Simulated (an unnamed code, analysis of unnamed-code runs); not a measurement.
# A hop of O in TaAlO4 (C2/m), charge +2, part 4 of 4

Wanted: path and barrier of a jump of O in TaAlO4 (C2/m) at charge +2. The case: V_O hop (2.5 Å), in a cell of 48 host atoms with 1 O taken out.

unnamed code; plane-wave PAW DFT, LDA; nudged elastic band between two relaxed defect structures at fixed charge in a uniform background.

So far, barrier forward (eV): step 4 (nudged elastic band, charge +2) 1.26.

## 5. Single point at the start point, PBEsol

Three single points with PBEsol show how much the barrier depends on that choice; lattice and path are kept. The start is shown; top and end are run alike.

This step: plane-wave PAW DFT, PBEsol; single point of a defect supercell on a structure of the LDA path.

The input, qp2.start.pbesol/input.yaml:

```yaml
crystal:
  lattice:
    - [-1.95138911, 3.74990733, 6.0985647]
    - [10.10038375, 0.0, 6.1005977]
    - [12.05177286, 3.74990733, 0.00203299]
  atoms:
    - { symbol: Ta, position: [0.06470786, 0.16977658, 0.43777489] }
    - { symbol: Ta, position: [0.05773261, 0.15916303, 0.94248081] }
    - { symbol: Ta, position: [0.57060946, 0.66524538, 0.42956173] }
[... 6 atom lines left out ...]
    - { symbol: Al, position: [0.29770796, 0.49065164, 0.70240152] }
[... 5 atom lines left out ...]
    - { symbol: Al, position: [0.71483818, 0.47335116, 0.83349721] }
    - { symbol: O, position: [0.28814539, 0.91981387, 0.22703598] }
[... 2 atom lines left out ...]
    - { symbol: O, position: [0.77318027, 0.4347764, 0.71202465] }
[... 5 atom lines left out ...]
    - { symbol: O, position: [0.41033105, 0.47724368, 0.58979982] }
[... 5 atom lines left out ...]
    - { symbol: O, position: [0.58896913, 0.54166149, 0.90012314] }
[... 3 atom lines left out ...]
    - { symbol: O, position: [0.78358738, 0.68738385, 0.67060384] }
[... 2 atom lines left out ...]
    - { symbol: O, position: [0.69701947, 0.83468198, 0.30310137] }
[... 4 atom lines left out ...]
    - { symbol: O, position: [0.55154771, 0.33093174, 0.90975675] }
[... 1 atom line left out ...]
    - { symbol: O, position: [0.93832504, 0.20280256, 0.06183242] }
    - { symbol: O, position: [0.93931518, 0.2016593, 0.56060596] }
total_charge: 2
basis:
  ecutwfc: 420
  xc_grid: 2
hamiltonian:
  xc: pbesol
kpoints:
  mp_grid: { grid: [1, 1, 1] }
scf:
  occupations: { method: fixed }
  max_iter: 80
output:
  forces: true
  eigenvalues: true
checkpoint:
  write: "../qp2.start.pbesol.run"
  compress: false
  write_wavefunctions: false
  write_every: 100000
```

The run is started by

```bash
$ dft run input.yaml --threads 4 --pin off --max-ram 7536MiB --backend cpu --events-out ev --progress --plain --runs-dir out
```

Numbers of over 12 decimals in the logs are rounded to 6 here.

The log of the run:

```text
[...]
Crystal: 47 atoms, lattice volume = 551.255 Å³
Basis set: ecut = 420 eV, 10815 PW (Γ), exchange–correlation on 100×160×180 points (8 copies of the dense FFT grid, shifted against one another)
Bands: 203, of which v1, the nominal top of the filled ones, is band 156 counted from 1 (155 counted from 0)
Symmetry: 1 space group operations
[...]
k-points: 1
[...]
SCF iter   1: F=—  HF=-100112.916007 eV  |F-HF|=—  |Δ(HF+E_count)|=         —  Δρ=1.07e-2  dr2=1.50e0  ethr=1.77e-3  ⟨swp⟩=5.0  Hψ=718  notcnv=0  defer=45
[...]
SCF iter  11: F=-100112.552157 eV  HF=-100112.552157 eV  |F-HF|=8.99e-8  |Δ(HF+E_count)|=   3.93e-7  Δρ=2.60e-6  dr2=5.76e-8  ethr=3.21e-11  ⟨swp⟩=12.0  Hψ=951  notcnv=0
SCF 1 converged in 11 iterations: F = -100112.552157 eV  dr2 = 5.76e-8
[...]
SCF converged after 11 iterations
Free energy (F): -100112.552157 eV
[...]
Internal energy: -100112.552157 eV  (E = F + TS)
E sigma→0 (E₀):  -100112.552157 eV
Fermi energy:    6.834310 eV
[...]
--- Forces (eV/Å), atoms counted from 1 ---
  atom   1  Ta     0.00391315    -0.00344111    -0.00125053
  atom   2  Ta     0.05109365     0.00013341    -0.01688530
  atom   3  Ta     0.11956991    -0.00022984     0.00110416
  [... 6 atoms left out ...]
  atom  10  Al     0.06993979     0.00216163     0.10551868
  [... 5 atoms left out ...]
  atom  16  Al    -0.03501921    -0.10975946    -0.01477395
  atom  17  O     -0.00774477     0.00804023    -0.01119546
  [... 2 atoms left out ...]
  atom  20  O     -0.00639555    -0.00845235    -0.01157063
  [... 5 atoms left out ...]
  atom  26  O      0.05295354     0.00029695    -0.03223567
  [... 9 atoms left out ...]
  atom  36  O      0.06493977    -0.08700887    -0.05960574
  [... 2 atoms left out ...]
  atom  39  O     -0.06563758     0.00026665     0.05960807
  [... 4 atoms left out ...]
  atom  44  O     -0.12338678     0.03123959    -0.07385451
  [... 1 atom left out ...]
  atom  46  O      0.08091171    -0.00013983     0.07495470
  [... 1 atom left out ...]
  max |Σ_I F_I| component: 1.71e-5 eV/Å
--- Band table (eV) ---
[...]
```

Elapsed: 3.8 s, on 4 threads of Arm Neoverse V2, shared host; peak memory 0.77 GiB; 14 s of CPU time.

Numbers from this step:

| Item | Value |
| --- | --- |
| free energy | -100112.5522 eV |

## 6. Barrier from single points, PBEsol

Analysis of the runs above: barrier from PBEsol single points on the LDA path.

It gives:

| Quantity | Value |
| --- | --- |
| barrier forward | 1.286 eV |
| barrier backward | 0.1969 eV |
| end less start | 1.089 eV |

This gives 1.286 eV against the band's 1.256 eV.

## 7. Single point at the top of the path, LDA

A single point at the top of the band gives the levels near the gap and the populations there.

This step: plane-wave PAW DFT, LDA; single point of a defect supercell on a structure of the LDA path.

The input, qp2.top.probe/input.yaml:

```yaml
crystal:
  lattice:
    - [-1.95138911, 3.74990733, 6.0985647]
    - [10.10038375, 0.0, 6.1005977]
    - [12.05177286, 3.74990733, 0.00203299]
  atoms:
    - { symbol: Ta, position: [0.06603696, 0.17385943, 0.43748877] }
    - { symbol: Ta, position: [0.06694115, 0.15118395, 0.94690329] }
    - { symbol: Ta, position: [0.55824379, 0.67833073, 0.41969368] }
[... 6 atom lines left out ...]
    - { symbol: Al, position: [0.29814852, 0.49188647, 0.69990487] }
[... 5 atom lines left out ...]
    - { symbol: Al, position: [0.72197224, 0.50320725, 0.82283891] }
    - { symbol: O, position: [0.2905803, 0.93780264, 0.20126488] }
[... 2 atom lines left out ...]
    - { symbol: O, position: [0.59912325, 0.58040062, 0.63582612] }
[... 5 atom lines left out ...]
    - { symbol: O, position: [0.39397109, 0.4713534, 0.58707021] }
[... 5 atom lines left out ...]
    - { symbol: O, position: [0.59458576, 0.52696877, 0.91409317] }
[... 3 atom lines left out ...]
    - { symbol: O, position: [0.82748212, 0.67517709, 0.70524586] }
[... 2 atom lines left out ...]
    - { symbol: O, position: [0.72359906, 0.8020534, 0.32385752] }
[... 4 atom lines left out ...]
    - { symbol: O, position: [0.53077425, 0.27452575, 0.951227] }
[... 1 atom line left out ...]
    - { symbol: O, position: [0.92557162, 0.21771541, 0.03836158] }
    - { symbol: O, position: [0.94337043, 0.19873783, 0.564628] }
total_charge: 2
basis:
  ecutwfc: 420
  xc_grid: 2
hamiltonian:
  xc: lda
kpoints:
  mp_grid: { grid: [1, 1, 1] }
scf:
  occupations: { method: fixed }
  max_iter: 80
output:
  forces: true
  eigenvalues: true
  eigenstates: { localisation: true }
  populations: true
  write_density: true
  write_potential: true
  volumetric_format: npy
  elf: true
checkpoint:
  write: "../qp2.top.probe.run"
  compress: false
  write_wavefunctions: false
  write_every: 100000
```

The log of the run:

```text
[...]
Crystal: 47 atoms, lattice volume = 551.255 Å³
Basis set: ecut = 420 eV, 10815 PW (Γ), exchange–correlation on 100×160×180 points (8 copies of the dense FFT grid, shifted against one another)
Bands: 203, of which v1, the nominal top of the filled ones, is band 156 counted from 1 (155 counted from 0)
Symmetry: 1 space group operations
[...]
k-points: 1
[...]
SCF iter   1: F=—  HF=-98856.405190 eV  |F-HF|=—  |Δ(HF+E_count)|=         —  Δρ=1.23e-2  dr2=1.41e0  ethr=1.77e-3  ⟨swp⟩=5.0  Hψ=718  notcnv=0  defer=45
[...]
SCF iter  11: F=-98856.032304 eV  HF=-98856.032304 eV  |F-HF|=1.63e-8  |Δ(HF+E_count)|=   2.84e-8  Δρ=3.64e-6  dr2=8.91e-8  ethr=3.21e-11  ⟨swp⟩=17.0  Hψ=1705  notcnv=0
SCF 1 converged in 11 iterations: F = -98856.032304 eV  dr2 = 8.91e-8
[...]
SCF converged after 11 iterations
Free energy (F): -98856.032304 eV
[...]
atom  26  O      0.00125943    -0.00295166    -0.00627901
  [... 9 atoms left out ...]
  atom  36  O     -0.00246943    -0.01106827    -0.00350293
  [... 2 atoms left out ...]
  atom  39  O      0.01046859    -0.00018851     0.00354016
  [... 4 atoms left out ...]
  atom  44  O     -0.00178404     0.00916883    -0.00696631
  [... 1 atom left out ...]
  atom  46  O      0.00212674     0.00344175    -0.00943216
  [... 1 atom left out ...]
  max |Σ_I F_I| component: 8.04e-5 eV/Å
--- Band table (eV) ---
[...]
--- Löwdin populations: 47 sites ---
  site symbol       q [e]
     0     Ta     11.2565
     1     Ta     11.2314
     2     Ta     11.2556
  [... 6 atoms left out ...]
     9     Al      1.7784
  [... 5 atoms left out ...]
    15     Al      1.7162
    16      O      6.5534
  [... 2 atoms left out ...]
    19      O      6.6699
  [... 5 atoms left out ...]
    25      O      6.6697
  [... 9 atoms left out ...]
    35      O      6.6141
  [... 2 atoms left out ...]
    38      O      6.5846
  [... 4 atoms left out ...]
    43      O      6.7611
  [... 1 atom left out ...]
    45      O      6.7628
  [... 1 atom left out ...]
  spilling = 0.005571 (of n_electrons = 312.000000)
[key lines of the parts left out:]
Fermi energy:    6.607637 eV
```

Run time: 5 s. Hardware: 4 threads; peak memory 0.71 GiB.

This step gave:

| Property | Result |
| --- | --- |
| free energy | -98856.0323 eV |

States next to the filling edge at the first k-point, on the run's own zero (eigenstates.tsv). The participation number counts the atoms that a state is spread over, of 47; bands count from 0.

| spin | band | energy (eV) | occupation | participation | largest share on | share |
| --- | --- | --- | --- | --- | --- | --- |
| both | 150 | 6.137 | 2.00 | 21.9 | O36 | 0.12 |
| both | 151 | 6.218 | 2.00 | 13.3 | O34 | 0.18 |
| both | 152 | 6.346 | 2.00 | 17.2 | O37 | 0.10 |
| both | 153 | 6.436 | 2.00 | 6.9 | O20 | 0.26 |
| both | 154 | 6.581 | 2.00 | 9.1 | O35 | 0.17 |
| both | 155 | 6.608 | 2.00 | 8.7 | O40 | 0.19 |
| both | 156 | 9.854 | 0.00 | 4.0 | Ta2 | 0.47 |
| both | 157 | 10.692 | 0.00 | 6.9 | Ta2 | 0.28 |
| both | 158 | 10.790 | 0.00 | 16.3 | Ta2 | 0.14 |
| both | 159 | 10.896 | 0.00 | 16.4 | Ta2 | 0.12 |
| both | 160 | 11.155 | 0.00 | 12.6 | Ta7 | 0.21 |

Under LDA at the zone centre alone, the highest filled state is spread over 9 of 47 atoms, and the lowest empty one, 3.25 eV above it, is spread over 4 of 47 atoms.

Löwdin populations of the atoms near the centre, and their excess over far atoms of the same element, which can also hold differences between inequivalent host sites (the log counts sites from 0):

| atom | distance from the centre (Å) | electrons | excess |
| --- | --- | --- | --- |
| O20 | 0.17 | 6.670 | 0.034 |
| Ta3 | 1.76 | 11.256 | 0.002 |
| Al16 | 1.80 | 1.716 | -0.085 |
| O26 | 2.41 | 6.670 | 0.033 |
| Al10 | 2.59 | 1.778 | -0.023 |
| O44 | 2.60 | 6.761 | 0.125 |
| O36 | 2.73 | 6.614 | -0.022 |
| O46 | 2.77 | 6.763 | 0.126 |

Valence density in the ac plane at fractional y = 0.562, through the centre, with atoms of Al and O within 0.45 Å of it. It is the smooth field of the valence electrons, not physical close to the nuclei.

Ten steps, logarithmic in the rise over the least value, from '_' (0.0 e/Å³) to '@' (6.0 e/Å³), each cell a mean:
```
________..::==++====--++****==::..________
________....::::::--==##%%##++--..________
______..::----::::--**@@@@%%**--..........
....::==**##**==::--++##%%##++------====--
::::==##@@@@%%++::::::====--::::==++**++==
::::==##@@@@##==::....::::::..::==++++++--
....::==++++==::....::--++++++--------::::
..::::::::::::....::--**%%@@##==::........
::----::::....::::::==%%@@@@##==::..__..::
::::::::::::----------++####++--....__..::
........::--++****==--==****++--..........
________::==**####++==**####**--::....____
________..--++++++==--++****++--....______
________..::--------==**####**--..________
____....::----::::--++##@@@@**--....______
....::++####**==::::==**##**++--::------::
::::==##@@@@%%++::..::--==------==****++--
::::==**%%%%##==::..::::::::::--++**##++--
....::--====----::--====--::::--======--::
....::::::::..::--==++++==--------::::....
....::::::....::--======----======::..____
__....::::::------------==++++++==::..____
____......--==++++====++####**++--::..____
________..--++****++==**%%%%##==::..______
```
Columns run along a (7.4 Å), rows up along c (12.6 Å). Atoms in or near the plane, at fractional coordinates: Al at (0.32, 0.19), Al at (0.30, 0.70), Al at (0.72, 0.82), O at (0.60, 0.64), O at (0.22, 0.28), O at (0.22, 0.78), O at (0.62, 0.43), O at (0.59, 0.91).

ELF in the ac plane at fractional y = 0.562, through the centre, with atoms of Al and O within 0.45 Å of it. It is the smooth field of the valence electrons, not physical close to the nuclei.

Values, 13 rows by 16 columns, each cell a mean:
```
0.00 0.00 0.03 0.17 0.40 0.51 0.41 0.22 0.37 0.51 0.48 0.26 0.08 0.04 0.02 0.01
0.09 0.06 0.29 0.44 0.41 0.24 0.10 0.50 0.78 0.67 0.79 0.52 0.14 0.27 0.39 0.33
0.19 0.28 0.76 0.65 0.69 0.72 0.20 0.13 0.38 0.48 0.31 0.06 0.42 0.81 0.79 0.66
0.07 0.14 0.43 0.60 0.60 0.35 0.09 0.08 0.35 0.58 0.59 0.36 0.22 0.38 0.39 0.24
0.34 0.26 0.12 0.06 0.02 0.05 0.10 0.30 0.77 0.66 0.68 0.72 0.29 0.03 0.04 0.18
0.24 0.16 0.07 0.13 0.39 0.62 0.57 0.27 0.27 0.46 0.48 0.27 0.09 0.07 0.04 0.11
0.01 0.01 0.04 0.33 0.69 0.79 0.74 0.36 0.23 0.51 0.54 0.25 0.09 0.14 0.08 0.02
0.01 0.02 0.09 0.17 0.22 0.23 0.15 0.27 0.62 0.67 0.71 0.55 0.14 0.03 0.04 0.03
0.10 0.23 0.65 0.70 0.69 0.57 0.16 0.21 0.58 0.72 0.68 0.32 0.27 0.51 0.59 0.44
0.13 0.27 0.68 0.69 0.74 0.55 0.13 0.08 0.19 0.21 0.05 0.21 0.72 0.80 0.76 0.57
0.04 0.06 0.12 0.19 0.17 0.07 0.32 0.55 0.63 0.47 0.16 0.23 0.25 0.19 0.17 0.09
0.03 0.05 0.09 0.09 0.09 0.21 0.28 0.28 0.24 0.16 0.26 0.54 0.58 0.26 0.04 0.01
0.01 0.01 0.03 0.18 0.57 0.77 0.75 0.39 0.29 0.64 0.62 0.28 0.11 0.07 0.03 0.01
```
Columns run along a (7.4 Å), rows up along c (12.6 Å). Atoms in or near the plane, at fractional coordinates: Al at (0.32, 0.19), Al at (0.30, 0.70), Al at (0.72, 0.82), O at (0.60, 0.64), O at (0.22, 0.28), O at (0.22, 0.78), O at (0.62, 0.43), O at (0.59, 0.91).

Electrostatic potential energy in the ac plane at fractional y = 0.562, through the centre, with atoms of Al and O within 0.45 Å of it. With pseudopotentials it is smooth inside the atoms' cores, unlike the true potential.

Ten even steps from '0' (-29 eV) to '9' (15 eV), each cell a mean:
```
999999988875345789999
999999988884247899999
999998888860006899999
999865688984246678999
999400289998655556679
998511489998645546789
999876778998755578999
998754457895103899999
998645547883003899999
999755568887447899999
999988767875334689999
999999624763002589999
999999878874335789999
999999988886237899999
999998888882006999999
999854688996458899999
998400289998755677689
998511589987545465589
999876668887544578999
999854555888777899999
999755655888888899999
999865567887666789999
999998877874112689999
999999856862002589999
```
Columns run along a (7.4 Å; values clipped at the 3rd and 97th percentile), rows up along c (12.6 Å). Atoms in or near the plane, at fractional coordinates: Al at (0.32, 0.19), Al at (0.30, 0.70), Al at (0.72, 0.82), O at (0.60, 0.64), O at (0.22, 0.28), O at (0.22, 0.78), O at (0.62, 0.43), O at (0.59, 0.91).

The distance between the highest filled and the lowest empty level goes from 3.30 eV at the start to 3.25 eV at the top.

## 8. Outcome

| Item | Value |
| --- | --- |
| barrier forward | 1.26 eV |
| barrier backward | 0.11 eV |
| end less start | 1.14 eV |
| hop length | 1.97 Å |
| band iterations, as the log counts them | 14 |
| barrier from single points, PBEsol | 1.29 eV |

What this shows: The top of the band lies 1.26 eV above the start and 0.11 eV above the end. The ends differ by 1.14 eV, so they aren't like places or like states; the smaller barrier is only the way out of the higher one. With an assumed prefactor of 1e13 per second it gives one hop a second along this one path at about 490 K; whether such hops link up through the crystal wasn't checked. Across functionals on this path (LDA 1.256 and PBEsol 1.286 eV) the forward values spread by 0.031 eV. The order of the top as a saddle was not checked for all atoms, so a bent path could be lower. No image-charge correction is applied; it largely cancels along a path if the charge stays localised alike. Limits: sampling at the zone centre alone can move energies of charged and open-shell states by tenths of an eV or more in cells of this size; periodic copies of the defect are only 7.4 Å apart; spin–orbit coupling, which can matter with heavy atoms, is left out.

[Logs are printed without paths, hosts, clocks, repeated set-up lines and the standing remarks that a program may print on its own settings, such as how far it seeks lower states.]

[Hosts, paths, dates, database ids (printed as entryN), source tags and the programs' standing remarks are cut or masked in the printed files.]
